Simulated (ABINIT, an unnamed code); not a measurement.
# How the form of the self-energy moves the gap of SiC (P6_3mc)

Wanted: the gap of SiC (P6_3mc) under several approximations, with cost.

Calculated with ABINIT 10.8.3; PBE and many-body steps on it, plane waves.

**The experiments to reproduce.**

- Gap 3.26 eV: band gap of pure 4H-SiC, stated as experimental; bulk crystal (pure 4H-SiC, measurement details not given) (quoted in “IBIL Measurement and Optical Simulation of the DI Center in 4H-SiC”, 2023, pmc:10096426).

- Gap 3.285 eV: band gap at low temperature, quoted from earlier experiments; bulk crystal (quoted in “Excitation properties of the divacancy in 4H-SiC”, 2018, arxiv:1804.01167).

- Gap 3.2 eV: experimental band gap quoted from earlier work; bulk crystal (quoted in “Local vibrational modes of Si vacancy spin qubits in SiC”, 2020, arxiv:2002.00067).

## Step 1: The structure

The structure is hexagonal, space group P6_3mc (No. 186). The conventional cell has a = 3.076 Å, b = 3.076 Å, c = 10.071 Å, α = 90.00°, β = 90.00°, γ = 120.00°. Si has 4 C at 1.88 to 1.89 Å nearest. Nearest to Si lie 4 C at 1.88 to 1.89 Å. Nearest to C lie 4 Si at 1.88 to 1.89 Å. Nearest to C lie 4 Si at 1.88 to 1.89 Å. Farther neighbours are not listed.

The cell and positions are those that the Materials Project relaxed with its own functionals (PBE, PBE+U or r2SCAN), kept fixed.

## Step 2: Empty states on the mesh, 3×3×2 mesh, 358 bands

This step: ABINIT 10.8.3; DFT, PBE, plane waves, norm-conserving pseudopotentials.

The sums over transitions need many empty states on a uniform mesh; this step solves for them.

run.abi

```
acell 3*1.0 Angstrom
rprim 
  3.075694149693 -0.000000000023 0.000000000000
  -1.537847074826 2.663629267917 0.000000000000
  0.000000000000 0.000000000000 10.070646480000
ntypat 2
znucl 14 6
natom 8
typat 1 1 1 1 2 2 2 2
xred 
  0.666666666667 0.333333333333 0.937841980000
  0.333333333333 0.666666666667 0.437841980000
  0.000000000000 0.000000000000 0.687894380000
  0.000000000000 0.000000000000 0.187894380000
  0.666666666667 0.333333333333 0.749802590000
  0.333333333333 0.666666666667 0.249802590000
  0.000000000000 0.000000000000 0.500460050000
  0.000000000000 0.000000000000 0.000460050000
pp_dirpath "pseudos"
pseudos "Si.upf, C.upf"
ecut 37
ngkpt 3 3 2
nshiftk 1
shiftk 0 0 0
kptopt 1
chksymbreak 0
iscf -2
irdden 1
istwfk *1
nband 358
nbdbuf 32
tolwfr 1e-09
nstep 60
prtvol 0
indata_prefix "in"
outdata_prefix "out"
tmpdata_prefix "tmp"
```

Command:

```sh
OMP_NUM_THREADS=1 mpirun -n 4 abinit run.abi > log
```

Numbers of over 12 decimals in the logs are rounded to 6 here.

What it wrote:

```text
.Version 10.8.3 of ABINIT. v10.8.2 released Aug 2026.

 Symmetries : space group P6_3 m c (#186); Bravais hP (primitive hexag.)
[... echo of the input left out ...]
== DATASET  1 ==================================================================
-   mpi_nproc: 4, omp_nthreads: 1 (-1 if OMP is not activated)

--- !DatasetInfo
iteration_state: {dtset: 1, }
dimensions: {natom: 8, nkpt: 6, mband: 358, nsppol: 1, nspinor: 1, nspden: 1, mpw: 6030, }
cutoff_energies: {ecut:  37.0, pawecutdg:  -1.0, }
[...]
5.16787    5.17741    5.18375    5.18375    5.18747    5.20065    5.21601    5.22814
   5.22869    5.22870    5.23048    5.23097    5.23097    5.25256    5.25257    5.27044
   5.28568    5.28673    5.28711    5.28763    5.28792    5.33569
 prteigrs : prtvol=0 or 1, do not print more k-points.

== END DATASET(S) ==============================================================
================================================================================

 -outvars: echo values of variables after computation  --------
            nband         358
             nkpt           6
          spgroup         186
 [... the other variables as echoed above ...]

 Calculation completed.
```

The job ended after 4.6 min (4 MPI ranks of Arm Neoverse V1, shared host; peak memory 0.5 GiB).

Numbers from this step:

| Property | Result |
| --- | --- |
| gap | 3.011 eV |
| k of the valence top | 0, 0, 0 |
| k of the conduction bottom | 0.3333, 0, 0 |
| least direct gap | 3.856 eV |
| k points computed | 6 |
| lowest point of the top converged band, above the valence top | 124.3914 eV |

On this mesh the gap is 3.011 eV.

The density comes from a self-consistent run that is not shown.

## Step 3: Screening, 3×3×2 mesh, 142 bands, screening to 141.5 eV

The RPA dielectric matrix is built and inverted for each q.

This step: RPA screening on PBE, plane waves, norm-conserving pseudopotentials.

Edit run.abi of step 2 so:

```diff
@@ -26,10 +26,11 @@
 chksymbreak 0
-iscf -2
-irdden 1
 istwfk *1
-nband 358
-nbdbuf 32
-tolwfr 1e-09
-nstep 60
-prtvol 0
+occopt 1
+irdwfk 1
+optdriver 3
+nband 142
+ecuteps 5.2
+inclvkb 2
+awtr 1
+symchi 1
 indata_prefix "in"
```

What it wrote:

```text
.Version 10.8.3 of ABINIT. v10.8.2 released Aug 2026.

 Symmetries : space group P6_3 m c (#186); Bravais hP (primitive hexag.)
[... echo of the input left out ...]
== DATASET  1 ==================================================================
-   mpi_nproc: 4, omp_nthreads: 1 (-1 if OMP is not activated)

--- !DatasetInfo
iteration_state: {dtset: 1, }
dimensions: {natom: 8, nkpt: 6, mband: 142, nsppol: 1, nspinor: 1, nspden: 1, mpw: 6030, }
cutoff_energies: {ecut:  37.0, pawecutdg:  -1.0, }
electrons: {nelect:   3.20000000E+01, charge:   0.00000000E+00, occopt:   1.00000000E+00, tsmear:   1.00000000E-02, }

 SCREENING: Calculation of the susceptibility and dielectric matrices

 Based on a program developped by R.W. Godby, V. Olevano, G. Onida, and L. Reining.
 Incorporated in ABINIT by V. Olevano, G.-M. Rignanese, and M. Torrent.
.Using double precision arithmetic ; gwpc =  8

[... cell and pseudopotentials left out ...]
--------------------------------------------------------------------------------

 ==== K-mesh for the wavefunctions ====
 Number of points in the irreducible wedge :     6
[... list of points left out ...]
 Together with 12 symmetry operations and time-reversal symmetry
 yields    18 points in the full Brillouin Zone.

 ==== Q-mesh for the screening function ====
 Number of points in the irreducible wedge :     6
[... list of points left out ...]
 Together with 12 symmetry operations and time-reversal symmetry
 yields    18 points in the full Brillouin Zone.

 setmesh: FFT mesh size selected  =    20x   20x   72
          total number of points  =        28800

 vcoul_init : cutoff-mode = AUXILIARY_FUNCTION
 q-points for optical limit:   1
     1)      0.000010    0.000020    0.000030

- screening: taking advantage of time-reversal symmetry
- Maximum band index for partially occupied states nbvw = 16
- Remaining bands to be divided among processors   nbcw = 126
- Number of bands treated by each node ~31

 Number of electrons calculated from density =   32.0000; Expected =   32.0000
 average of density, n =  0.057475
 r_s =    1.6075
 omega_plasma =   23.1257 [eV]

 calculating chi0 at frequencies [eV] :
  1    0.000000E+00    0.000000E+00
  2    0.000000E+00    2.312571E+01

--------------------------------------------------------------------------------
  q-point number  1        q = ( 0.000000, 0.000000, 0.000000) [r.l.u.]
--------------------------------------------------------------------------------
[... chi0 elements left out ...]
 For q-point:  0.000010 0.000020 0.000030
  dielectric constant =   9.4913
  dielectric constant without local fields =  10.3802

  Average fulfillment of the sum rule on Im[epsilon] for q-point    1 :     82.81  [%]
[... wings left out ...]
  q-point number  2        q = ( 0.333333, 0.000000, 0.000000) [r.l.u.]
--------------------------------------------------------------------------------
[... chi0 elements left out ...]
  Average fulfillment of the sum rule on Im[epsilon] for q-point    2 :     80.90  [%]

 [... 4 further q-points ...]
```

Elapsed: 38 s, on 4 MPI ranks; peak memory 1 GiB; 2.5 min of CPU time.

This step gave:

- ε∞ with local fields, on this mesh, along the program's q direction: 9.491
- the same without local fields: 10.38
- plasma frequency: 23.13 eV
- plane waves in the screening matrix: 301

Local fields lower ε∞ by 9 %. On a Γ-centred mesh this coarse the value itself is usually too large, while a short band sum pulls it down.

## Step 4: G0W0, Godby-Needs plasmon pole

The self-energy is evaluated for the states that the input lists, and the levels follow from it, in one-shot runs by the linearised quasiparticle equation.

This step: G0W0 on PBE, plane waves, norm-conserving pseudopotentials.

Edit run.abi of step 3 so:

```diff
@@ -29,8 +29,17 @@
 irdwfk 1
-optdriver 3
+optdriver 4
 nband 142
+gwcalctyp 0
+ecutsigx 37
+symsigma 1
+nkptgw 2
+kptgw 
+  0.0000000000 0.0000000000 0.0000000000
+  0.3333333333 0.0000000000 0.0000000000
+bdgw 
+  15 18
+  15 18
 ecuteps 5.2
-inclvkb 2
-awtr 1
-symchi 1
+irdscr 1
+ppmodel 1
 indata_prefix "in"
```

What it wrote:

```text
.Version 10.8.3 of ABINIT. v10.8.2 released Aug 2026.

 Symmetries : space group P6_3 m c (#186); Bravais hP (primitive hexag.)
[... echo of the input left out ...]
== DATASET  1 ==================================================================
-   mpi_nproc: 4, omp_nthreads: 1 (-1 if OMP is not activated)

--- !DatasetInfo
iteration_state: {dtset: 1, }
dimensions: {natom: 8, nkpt: 6, mband: 142, nsppol: 1, nspinor: 1, nspden: 1, mpw: 6030, }
cutoff_energies: {ecut:  37.0, pawecutdg:  -1.0, }
electrons: {nelect:   3.20000000E+01, charge:   0.00000000E+00, occopt:   1.00000000E+00, tsmear:   1.00000000E-02, }

 SIGMA: Calculation of the GW corrections

 Based on a program developped by R.W. Godby, V. Olevano, G. Onida, and L. Reining.
 Incorporated in ABINIT by V. Olevano, G.-M. Rignanese, and M. Torrent.
.Using double precision arithmetic ; gwpc =  8

[... cell and pseudopotentials left out ...]
--------------------------------------------------------------------------------

 ==== K-mesh for the wavefunctions ====
 Number of points in the irreducible wedge :     6
[... list of points left out ...]
 Together with 12 symmetry operations and time-reversal symmetry
 yields    18 points in the full Brillouin Zone.

 ==== Q-mesh for screening function ====
 Number of points in the irreducible wedge :     6
[... list of points left out ...]
 Together with 12 symmetry operations and time-reversal symmetry
 yields    18 points in the full Brillouin Zone.

 vcoul_init : cutoff-mode = AUXILIARY_FUNCTION
 q-points for optical limit:   1
     1)      0.000010    0.000020    0.000030
 setmesh: FFT mesh size selected  =    27x   27x  108
          total number of points  =        78732

 Number of electrons calculated from density =   32.0000; Expected =   32.0000
 average of density, n =  0.057475
 r_s =    1.6075
 omega_plasma =   23.1257 [eV]

 === KS Band Gaps ===
  >>>> For spin  1
   Minimum direct gap =   3.8565 [eV], located at k-point      :   0.3333  0.0000  0.0000
   Fundamental gap    =   3.0114 [eV], Top of valence bands at :   0.0000  0.0000  0.0000
                                       Bottom of conduction at :   0.3333  0.0000  0.0000
 SIGMA fundamental parameters:
 PLASMON POLE MODEL  1
 number of plane-waves for SigmaX                 5975
 number of plane-waves for SigmaC and W            301
 number of plane-waves for wavefunctions          5975
 number of bands                                   142
 number of independent spin polarizations            1
 number of spinorial components                      1
 number of k-points in IBZ                           6
 number of q-points in IBZ                           6
 number of symmetry operations                      12
 number of k-points in BZ                           18
 number of q-points in BZ                           18
 number of frequencies for dSigma/dE                 9
 frequency step for dSigma/dE [eV]                0.25
 number of omega for Sigma on real axis              0
 max omega for Sigma on real axis  [eV]           0.00
 zcut for avoiding poles [eV]                     0.10

 EPSILON^-1 parameters (SCR file):
 dimension of the eps^-1 matrix on file            301
 dimension of the eps^-1 matrix used               301
 number of plane-waves for wavefunctions          5975
 number of bands                                   142
 number of q-points in IBZ                           6
 number of frequencies                               2
 number of real frequencies                          1
 number of imag frequencies                          1

 matrix elements of self-energy operator (all in [eV])

 Perturbative Calculation

--- !SelfEnergy_ee
iteration_state: {dtset: 1, }
kpoint     : [   0.000,    0.000,    0.000, ]
spin       : 1
KS_gap     :    5.111
QP_gap     :    5.919
Delta_QP_KS:    0.808
data: !SigmaeeData |
     Band     E0 <VxcDFT>   SigX SigC(E0)      Z dSigC/dE  Sig(E)    E-E0       E
       15   6.937 -15.028 -17.086   2.286   0.805  -0.242 -14.844   0.184   7.122
       16   6.937 -15.028 -17.086   2.286   0.805  -0.242 -14.844   0.184   7.122
       17  12.049 -12.102  -6.533  -4.354   0.816  -0.225 -11.110   0.992  13.041
       18  12.628 -12.011  -6.347  -4.459   0.815  -0.228 -11.030   0.981  13.609

--- !SelfEnergy_ee
iteration_state: {dtset: 1, }
kpoint     : [   0.333,    0.000,    0.000, ]
spin       : 1
KS_gap     :    3.856
QP_gap     :    4.596
Delta_QP_KS:    0.740
data: !SigmaeeData |
     Band     E0 <VxcDFT>   SigX SigC(E0)      Z dSigC/dE  Sig(E)    E-E0       E
       15   5.565 -14.060 -16.006   2.035   0.807  -0.239 -13.988   0.071   5.637
       16   6.092 -14.663 -16.967   2.382   0.804  -0.244 -14.601   0.062   6.154
       17   9.949 -10.768  -5.967  -3.835   0.829  -0.206  -9.967   0.801  10.750
       18  10.185 -10.837  -6.112  -3.752   0.829  -0.206 -10.030   0.807  10.991

== END DATASET(S) ==============================================================
================================================================================

 -outvars: echo values of variables after computation  --------
           etotal      0.0000000000E+00
            nband         142
             nkpt           6
          spgroup         186
 [... the other variables as echoed above ...]

 Calculation completed.
```

The job ended after 15 s (4 MPI ranks; peak memory 0.9 GiB; 61 s of CPU time).

This step gave:

```
G0W0 gap on the points computed              : 3.628 eV
starting gap on the mesh                     : 3.011 eV
k of the valence top                         : 0, 0, 0
k of the conduction bottom                   : 0.3333, 0, 0
Z at the valence top                         : 0.805
Z at the conduction bottom                   : 0.829
least direct G0W0 gap on the computed points : 4.596 eV
```

The gap on the mesh goes from 3.01 eV to 3.63 eV, a correction of +0.62 eV.

## Step 5: G0W0, von der Linden-Horsch plasmon pole

Edit run.abi of step 4 so:

```diff
@@ -43,3 +43,3 @@
 irdscr 1
-ppmodel 1
+ppmodel 3
 indata_prefix "in"
```

What it wrote:

```text
.Version 10.8.3 of ABINIT. v10.8.2 released Aug 2026.

 Symmetries : space group P6_3 m c (#186); Bravais hP (primitive hexag.)
[... echo of the input left out ...]
== DATASET  1 ==================================================================
-   mpi_nproc: 4, omp_nthreads: 1 (-1 if OMP is not activated)

--- !DatasetInfo
iteration_state: {dtset: 1, }
dimensions: {natom: 8, nkpt: 6, mband: 142, nsppol: 1, nspinor: 1, nspden: 1, mpw: 6030, }
cutoff_energies: {ecut:  37.0, pawecutdg:  -1.0, }
electrons: {nelect:   3.20000000E+01, charge:   0.00000000E+00, occopt:   1.00000000E+00, tsmear:   1.00000000E-02, }

 SIGMA: Calculation of the GW corrections

 Based on a program developped by R.W. Godby, V. Olevano, G. Onida, and L. Reining.
 Incorporated in ABINIT by V. Olevano, G.-M. Rignanese, and M. Torrent.
.Using double precision arithmetic ; gwpc =  8

[... cell and pseudopotentials left out ...]
--------------------------------------------------------------------------------

 ==== K-mesh for the wavefunctions ====
 Number of points in the irreducible wedge :     6
[... list of points left out ...]
 Together with 12 symmetry operations and time-reversal symmetry
 yields    18 points in the full Brillouin Zone.

 ==== Q-mesh for screening function ====
 Number of points in the irreducible wedge :     6
[... list of points left out ...]
 Together with 12 symmetry operations and time-reversal symmetry
 yields    18 points in the full Brillouin Zone.

 vcoul_init : cutoff-mode = AUXILIARY_FUNCTION
 q-points for optical limit:   1
     1)      0.000010    0.000020    0.000030
 setmesh: FFT mesh size selected  =    27x   27x  108
          total number of points  =        78732

 Number of electrons calculated from density =   32.0000; Expected =   32.0000
[...]
number of omega for Sigma on real axis              0
 max omega for Sigma on real axis  [eV]           0.00
 zcut for avoiding poles [eV]                     0.10

 EPSILON^-1 parameters (SCR file):
 dimension of the eps^-1 matrix on file            301
 dimension of the eps^-1 matrix used               301
 number of plane-waves for wavefunctions          5975
 number of bands                                   142
 number of q-points in IBZ                           6
 number of frequencies                               2
 number of real frequencies                          1
 number of imag frequencies                          1

 matrix elements of self-energy operator (all in [eV])

 Perturbative Calculation

--- !SelfEnergy_ee
iteration_state: {dtset: 1, }
kpoint     : [   0.000,    0.000,    0.000, ]
spin       : 1
KS_gap     :    5.111
QP_gap     :    5.932
Delta_QP_KS:    0.821
data: !SigmaeeData |
     Band     E0 <VxcDFT>   SigX SigC(E0)      Z dSigC/dE  Sig(E)    E-E0       E
       15   6.937 -15.028 -17.086   2.056   0.832  -0.202 -15.030  -0.001   6.936
       16   6.937 -15.028 -17.086   2.056   0.832  -0.202 -15.030  -0.001   6.936
       17  12.049 -12.102  -6.533  -4.599   0.844  -0.185 -11.283   0.819  12.868
[...]
--- !SelfEnergy_ee
iteration_state: {dtset: 1, }
kpoint     : [   0.333,    0.000,    0.000, ]
spin       : 1
KS_gap     :    3.856
QP_gap     :    4.573
Delta_QP_KS:    0.717
data: !SigmaeeData |
     Band     E0 <VxcDFT>   SigX SigC(E0)      Z dSigC/dE  Sig(E)    E-E0       E
[...]
17   9.949 -10.768  -5.967  -4.135   0.854  -0.171 -10.199   0.569  10.518
       18  10.185 -10.837  -6.112  -4.042   0.854  -0.171 -10.253   0.584  10.768

== END DATASET(S) ==============================================================
================================================================================

 -outvars: echo values of variables after computation  --------
           etotal      0.0000000000E+00
            nband         142
             nkpt           6
          spgroup         186
 [... the other variables as echoed above ...]

 Calculation completed.
```

It took 8.1 s on 4 MPI ranks; peak memory 0.85 GiB.

This step gave:

| Quantity | Value |
| --- | --- |
| G0W0 gap on the points computed | 3.582 eV |
| starting gap on the mesh | 3.011 eV |
| k of the valence top | 0, 0, 0 |
| k of the conduction bottom | 0.3333, 0, 0 |
| Z at the valence top | 0.832 |
| Z at the conduction bottom | 0.854 |
| least direct G0W0 gap on the computed points | 4.573 eV |

Against G0W0 in ABINIT (3×3×2 mesh, 142 bands, screening to 141.5 eV, Godby-Needs plasmon pole), the gap moves by −0.046 eV.

## Step 6: G0W0, Hybertsen-Louie plasmon pole

Edit run.abi of step 5 so:

```diff
@@ -43,3 +43,3 @@
 irdscr 1
-ppmodel 3
+ppmodel 2
 indata_prefix "in"
```

What it wrote:

```text
.Version 10.8.3 of ABINIT. v10.8.2 released Aug 2026.

 Symmetries : space group P6_3 m c (#186); Bravais hP (primitive hexag.)
[... echo of the input left out ...]
== DATASET  1 ==================================================================
-   mpi_nproc: 4, omp_nthreads: 1 (-1 if OMP is not activated)

--- !DatasetInfo
iteration_state: {dtset: 1, }
dimensions: {natom: 8, nkpt: 6, mband: 142, nsppol: 1, nspinor: 1, nspden: 1, mpw: 6030, }
cutoff_energies: {ecut:  37.0, pawecutdg:  -1.0, }
[...]
Band     E0 <VxcDFT>   SigX SigC(E0)      Z dSigC/dE  Sig(E)    E-E0       E
[...]
17   9.949 -10.768  -5.967  -4.036   0.847  -0.181 -10.120   0.648  10.597
       18  10.185 -10.837  -6.112  -3.947   0.847  -0.181 -10.178   0.659  10.843

== END DATASET(S) ==============================================================
================================================================================

 -outvars: echo values of variables after computation  --------
           etotal      0.0000000000E+00
            nband         142
             nkpt           6
          spgroup         186
 [... the other variables as echoed above ...]

 Calculation completed.
```

Elapsed: 15 s, on 4 MPI ranks; peak memory 0.88 GiB.

Numbers from this step:

```
G0W0 gap on the points computed              : 3.665 eV
starting gap on the mesh                     : 3.011 eV
k of the valence top                         : 0, 0, 0
k of the conduction bottom                   : 0.3333, 0, 0
least direct G0W0 gap on the computed points : 4.643 eV
```

Against G0W0 in ABINIT (3×3×2 mesh, 142 bands, screening to 141.5 eV, Godby-Needs plasmon pole), the gap moves by +0.037 eV.

(Part 1 of 2 ends here.)

[Paths, hosts, dates, memory and timing lines, banners, echoed tables and standing remarks are left out of the program output.]

[Logs are printed without paths, hosts, clocks, repeated set-up lines and the standing remarks that a program may print on its own settings, such as how far it seeks lower states.]

[Runs of the session that timed out or met a known fault of the program may be left out.]

[Hosts, paths, dates, database ids (printed as entryN), source tags and the programs' standing remarks are cut or masked in the printed files.]

[G0W0 gaps are taken among the corrected bands and points alone; a level outside them can change the order at an edge.]

[Where the unnamed code stands beside ABINIT at settings called matched, ABINIT's density can come from a denser mesh and the files from another edition; pairs whose starting gaps differed by over 0.03 eV were left out, so agreement reads better than it is.]
